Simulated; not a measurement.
# Trilayer T-PbI2 in a field along the normal: induced dipole (PBEsol)

A gate puts a field across trilayer T-PbI2. How large is the induced dipole, and what happens to the gap?

All values are computed: unnamed code, PBEsol, plane waves, no spin–orbit coupling; sawtooth field with a dipole correction, atoms held at their zero-field places, cell area 17.97 Å². The field is the one in the vacuum. Energy changes count from the zero-field run.

```
field (V/Å)  dipole (e·Å)  energy change (meV)  gap on the path (eV)
       0.05         0.082                 -2.1                  2.06
        0.1             ?                    ?                     ?
        0.2         0.329                -32.9                  1.90
        0.3         0.494                -74.1                  1.75
        0.4         0.659               -131.8                  1.56
```

**Fit.** A least-squares line through the shown values, as rounded, is dipole = -0.001 + 1.65 × field (V/Å); it misses them by 0.001 e·Å at most. The fit misses the rows by 0.000 e·Å on average, and their plain mean by 0.185 e·Å, so the fit does better. The slope is the electronic polarisability of the cell, α = 1.65 e·Å²/V. It also sets the energy, −αF²/2 for a sheet without a dipole of its own: -132.0 meV at 0.4 V/Å. From the weakest to the strongest field the gap on the path changes by -0.50 eV, since the field shifts the levels of one sheet against the other.

**The withheld row.** The prediction is -0.001 + 1.65 × (0.1) = 0.164 e·Å. The run gave dipole 0.165 e·Å, energy change -8.2 meV, gap on the path 2.02 eV. The miss in dipole is +0.001 e·Å, within the scatter of the fitted rows. The mean of the shown rows would have missed by -0.226 e·Å.

Ions don't move, so the lattice part of the screening is missing; semilocal functionals overestimate polarisabilities somewhat.

Wall times in the study that this comes from, which may hold more runs than are used here (PbI2, 9 atoms, k-mesh 6×6×1, cutoff 420 eV), all on 4 threads of Arm Neoverse V1, shared host:

| run | level | runs | wall time |
| --- | --- | --- | --- |
| relaxation of atoms | PBEsol+D3(BJ) | 1 | 21 s |
| SCF, states at listed k-points and DOS | PBEsol | 1 | 49 s |
| SCF and bands | PBEsol | 5 | 2.1 to 2.2 min each |

[Logs are printed without paths, hosts, clocks, repeated set-up lines and the standing remarks that a program may print on its own settings, such as how far it seeks lower states.]
